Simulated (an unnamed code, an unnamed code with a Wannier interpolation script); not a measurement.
An input for the unnamed code (K2NaRhF6 (Fm-3m)):

```yaml
crystal:
  lattice:
    - [0.0, 4.181, 4.181]
    - [4.181, 0.0, 4.181]
    - [4.181, 4.181, 0.0]
  atoms:
    - { symbol: K, position: [0.25, 0.25, 0.25] }
    - { symbol: K, position: [0.75, 0.75, 0.75] }
    - { symbol: Na, position: [0.5, 0.5, 0.5] }
    - { symbol: Rh, position: [0.0, 0.0, 0.0] }
    - { symbol: F, position: [0.762, 0.238, 0.238] }
    - { symbol: F, position: [0.238, 0.762, 0.238] }
    - { symbol: F, position: [0.238, 0.762, 0.762] }
    - { symbol: F, position: [0.762, 0.238, 0.762] }
    - { symbol: F, position: [0.238, 0.238, 0.762] }
    - { symbol: F, position: [0.762, 0.762, 0.238] }
kpoints:
  mp_grid: { grid: [4, 4, 4] }
  band_path:
    path:
      - [[0.0, 0.0, 0.0], [0.5, 0.0, 0.5], [0.625, 0.25, 0.625]]
      - [[0.375, 0.375, 0.75], [0.0, 0.0, 0.0], [0.5, 0.5, 0.5], [0.5, 0.25, 0.75], [0.5, 0.0, 0.5]]
    npoints: 10
hamiltonian:
  xc: lda
  pseudopotentials: { kind: paw_fr, paw: { folder: soft_1 }, xc_functional: pbe }
scf:
  occupations: { method: fermi_dirac, width: 0.02 }
  n_extra_bands: 14
magnetization:
  noncollinear: true
  spin_orbit: true
output:
  eigenvalues: true
```

```sh
dft run input.yaml --threads 4 --pin off --max-ram 18432MiB --backend cpu --events-out ev --progress --plain --runs-dir out
```

Estimate wall time and host memory on 4 threads of Arm Neoverse V1, shared host.

It took 64 s; on shared hardware allow 32 s to 2.1 min. Peak host memory was 1.5 GiB. The sizes that set the cost: 2837 plane waves a state, 8 irreducible k points and 10 SCF cycles.

[Paths, hosts, dates, memory and timing lines, banners, echoed tables and standing remarks are left out of the program output.]

[Logs are printed without paths, hosts, clocks, repeated set-up lines and the standing remarks that a program may print on its own settings, such as how far it seeks lower states.]

[Runs of the session that timed out or met a known fault of the program may be left out.]

[Hosts, paths, dates, database ids (printed as entryN), source tags and the programs' standing remarks are cut or masked in the printed files.]
